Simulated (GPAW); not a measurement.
# A GW chain in GPAW: ZrSe2 (P-3m1), part 2 of 2

How does a plane-wave GW calculation on ZrSe2 (P-3m1) run from the first input to the gap?

GPAW 26.7.0; LDA and many-body steps on it, plane waves. Known limits of the many-body steps: not at the basis limit; no spin-orbit coupling; coarse k mesh.

So far. Step 3 (Bands along the symmetry lines): The gap is 0.279 eV, −0.007 eV from the run before at this level. Step 4 (Empty states on the mesh, 6×6×4 mesh, 185 bands): On this mesh the gap is 0.286 eV.

The database entry behind the starting cell differs from later determinations by our own check (c about 0.8 % long), so it need not match the best structure at ambient conditions.

## 5. Screening and self-energy, 6×6×4 mesh, 175 bands, screening to 100 eV

Now the one-shot GW correction: screening in the RPA, then the self-energy of the levels asked for.

This step: G0W0 on LDA, plane waves, PAW.

run.py

```python
import json
import numpy as np
from gpaw.mpi import world
from gpaw.response.g0w0 import G0W0

gw = G0W0('full.gpw',
    filename='gw',
    kpts=[0, 23],
    bands=(10, 14),
    ecut=100,
    nbands=175,
    integrate_gamma='WS',
    ppa=True)
gw.calculate()
res = {mode: {k: v for k, v in r.items() if k != 'sigma_eskwn'}
       for mode, r in gw.all_results.items()}

if world.rank == 0:
    with open('result.json', 'w') as f:
        json.dump(res, f, default=lambda x: x.tolist())
```

The run is started by

```console
$ mpirun -n 4 gpaw python run.py
```

Numbers of over 12 decimals in the logs are rounded to 6 here.

The program printed:

```text
Using integrator: PointIntegrator
FrequencyGridDescriptor(from 0.000+0.000j to 0.000+27.211j eV, 2 points)
Nonperiodic BCs:  [False False False]
Using integrator: PointIntegrator
FrequencyGridDescriptor(from 0.000+0.000j to 0.000+27.211j eV, 2 points)
Nonperiodic BCs:  [False False False]
  ___  _ _ _
 |   || | | |
 | | || | | |
 |__ ||_____|
 |___|

BZ k-points: Symmetries present (total): 12

  [... matrices ...]
144 k-points: 6 x 6 x 4 Monkhorst-Pack grid + [1/12,1/12,1/8]
24 k-points in the irreducible part of the Brillouin zone
       k-points in crystal coordinates                weights
   0:     0.00000000    0.00000000    0.00000000          1/144
   1:     0.00000000    0.00000000    0.25000000          2/144
   2:     0.00000000    0.00000000    0.50000000          1/144
   3:     0.16666667    0.00000000   -0.25000000          6/144
   4:     0.16666667    0.00000000    0.00000000          6/144
   5:     0.16666667    0.00000000    0.25000000          6/144
   6:     0.16666667    0.00000000    0.50000000          6/144
   7:     0.33333333   -0.16666667    0.00000000          6/144
   8:     0.33333333   -0.16666667    0.25000000         12/144
   9:     0.33333333   -0.16666667    0.50000000          6/144
          ...
  23:     0.50000000    0.50000000    0.50000000          3/144

Distributing spins, k-points and bands (1 x 2 x 4) over 4 processes
Number of blocks: 1

Quasi particle states:
k-points (IBZ indices): [0, 23]
Band range: (10, 14)
  [... matrices ...]
Computational parameters:
Plane wave cut-off: 100 eV
Number of bands: 175
Coulomb cutoff: None
Broadening: 0.1 eV

fxc modes: GW
Kernel: RPA
Using Godby-Needs plasmon-pole approximation:
  Fitting energy: i*E0, E0 = 1.000 Hartree
Summing all q:

Calculating screened Coulomb potential
No Coulomb truncation
FrequencyGridDescriptor(from 0.000+0.000j to 0.000+27.211j eV, 2 points)
Removing empty qpoint cache files...

Calculating chi0 body with:
    Ground state adapter containing:
    Number of spins: 1
    Number of kpoints: 144
    Number of irreducible kpoints: 24
    Number of completely occupied states: 12
    Number of partially occupied states: 12
    Occupied states memory: 2.34375 M / cpu

    Linear response parametrization:
    q_c: [1.3877787807814457e-17, 1.3877787807814457e-17, 0.0]
    Number of frequency points: 2
    Planewave cutoff: 100.0
    Number of bands: 175
    Number of planewaves: 161
    Broadening (eta): 1e-06
    comm.size: 4
    kncomm.size: 4
    blockcomm.size: 1

    Memory estimate of potentially large arrays:
        chi0_wGG: 0.791046 M / cpu
Integrating chi0 body.

Symmetries of q_c:
    Direct symmetries (Uq -> q): 12
    Indirect symmetries (TUq -> q): 0
In total 12 allowed symmetries.

  [... matrices ...]
24 groups of equivalent kpoints. 83.333333% reduction.

Integral kind: response function
Integrating chi0 head and wings.

Symmetries of q_c:
    Direct symmetries (Uq -> q): 12
    Indirect symmetries (TUq -> q): 0
In total 12 allowed symmetries.

  [... matrices ...]
24 groups of equivalent kpoints. 83.333333% reduction.

Integral kind: response function wings

Calculating chi0 body with:
    Ground state adapter containing:
    Number of spins: 1
    Number of kpoints: 144
    Number of irreducible kpoints: 24
    Number of completely occupied states: 12
    Number of partially occupied states: 12
[... the further q-points ...]

Results:
f:      Occupation numbers
eps:     KS-eigenvalues [eV]
vxc:     KS vxc [eV]
exx:     Exact exchange [eV]
sigma:   Self-energies [eV]
dsigma:  Self-energy derivatives
Z:       Renormalization factors
qp:      QP-energies [eV]

k-point 0 (0): (0.000, 0.000, 0.000)                GW
band       f     eps     vxc     exx   sigma  dsigma       Z      qp
                                                                   GW
  10   1.000   5.303 -16.066 -17.461   1.291  -0.276   0.784   5.221
  11   1.000   5.353 -15.796 -17.313   1.400  -0.278   0.782   5.261
  12   0.000   6.321 -16.225 -10.600  -4.382  -0.287   0.777   7.286
  13   0.000   6.321 -16.225 -10.600  -4.382  -0.287   0.777   7.286

k-point 1 (23): (0.500, 0.500, 0.500)                GW
band       f     eps     vxc     exx   sigma  dsigma       Z      qp
                                                                   GW
  10   1.000   4.305 -15.476 -17.514   1.771  -0.283   0.779   4.097
  11   1.000   4.380 -15.356 -17.366   1.759  -0.286   0.777   4.186
  12   0.000   5.639 -14.785  -9.973  -3.856  -0.277   0.783   6.388
  13   0.000   7.775 -17.949 -10.989  -5.370  -0.302   0.768   8.995
```

It took 3.5 min on 4 MPI ranks of Arm Neoverse V1, shared host; peak memory 1.6 GiB; 14 min of CPU time.

Numbers from this step:

- G0W0 gap on the points computed: 1.126 eV
- least direct G0W0 gap on the computed points: 2.025 eV
- Z at the valence top: 0.7823
- Z at the conduction bottom: 0.7831
- starting gap on the mesh: 0.2860 eV
- k of the valence top: 0, 0, 0
- k of the conduction bottom: 0.5, 0.5, 0.5

The gap on the mesh goes from 0.29 eV to 1.13 eV, a correction of +0.84 eV.

Limits: finite bands, cutoff and mesh; no spin-orbit coupling; coarse k mesh. v1 is the top filled band, c1 the lowest empty one. Levels before and after the correction, in eV, zero at the valence-band top of each column:

```csv
,conduction bottom,valence top
Kohn-Sham,0.29,0.00
G0W0,1.13,0.00
```

```csv
,level,energy (eV)
Kohn-Sham,Γ v2,-0.050
Kohn-Sham,Γ v1,0.000
Kohn-Sham,Γ c1-c2,0.968
Kohn-Sham,(0.5 0.5 0.5) v2,-1.048
Kohn-Sham,(0.5 0.5 0.5) v1,-0.972
Kohn-Sham,(0.5 0.5 0.5) c1,0.286
Kohn-Sham,(0.5 0.5 0.5) c2,2.422
G0W0,Γ v2,-0.040
G0W0,Γ v1,0.000
G0W0,Γ c1-c2,2.025
G0W0,(0.5 0.5 0.5) v2,-1.165
G0W0,(0.5 0.5 0.5) v1,-1.075
G0W0,(0.5 0.5 0.5) c1,1.126
G0W0,(0.5 0.5 0.5) c2,3.734
```

## 6. Where the time went

Times are wall times on 4 MPI ranks of Arm Neoverse V1, shared host, good to a factor of about two.

```csv
step,time,share,memory (GiB)
ground state,5.7 s,2 %,0.65
bands along the symmetry lines,9.7 s,4 %,0.74
empty states on the mesh,33 s,13 %,1.6
screening and self-energy,3.5 min,81 %,1.6
```

## 7. Outcome

```yaml
lda_gap: 0.28 eV, indirect
g0w0_gap_on_the_mesh: 1.13 eV
gw_settings: 6×6×4 mesh, 175 bands, screening to 100 eV, Godby-Needs plasmon pole
known_limits: not at the basis limit; no spin-orbit coupling; coarse k mesh
```

In words: G0W0 moves the gap on the mesh from 0.29 eV to 1.13 eV (+0.84 eV), with Z of 0.78 and 0.78 at the edges. Only 2 of the mesh's irreducible points were corrected, so a valley elsewhere could overtake. The dearest step here is «screening and self-energy». Bands and cutoff are finite, so the gap is not at the basis limit. The miss can reach some tenths of an eV and take either sign; the mesh is an error of its own. These stock PAW sets were not made for GW; the filled d or f shell of Se lies in the frozen core, which bears on start and correction. In the G0W0 run levels were corrected at 2 k points alone, so a gap called «on the mesh» is the least over those, and an edge elsewhere would be missed. The 6×6×4 mesh is coarse for this cell, which bears on the long-range parts of exchange and screening. The many-body steps are scalar-relativistic: spin-orbit coupling is not in them.

[Paths, hosts, dates, memory and timing lines, banners, echoed tables and standing remarks are left out of the program output.]

[Logs are printed without paths, hosts, clocks, repeated set-up lines and the standing remarks that a program may print on its own settings, such as how far it seeks lower states.]

[Runs of the session that timed out or met a known fault of the program may be left out.]

[Hosts, paths, dates, database ids (printed as entryN), source tags and the programs' standing remarks are cut or masked in the printed files.]
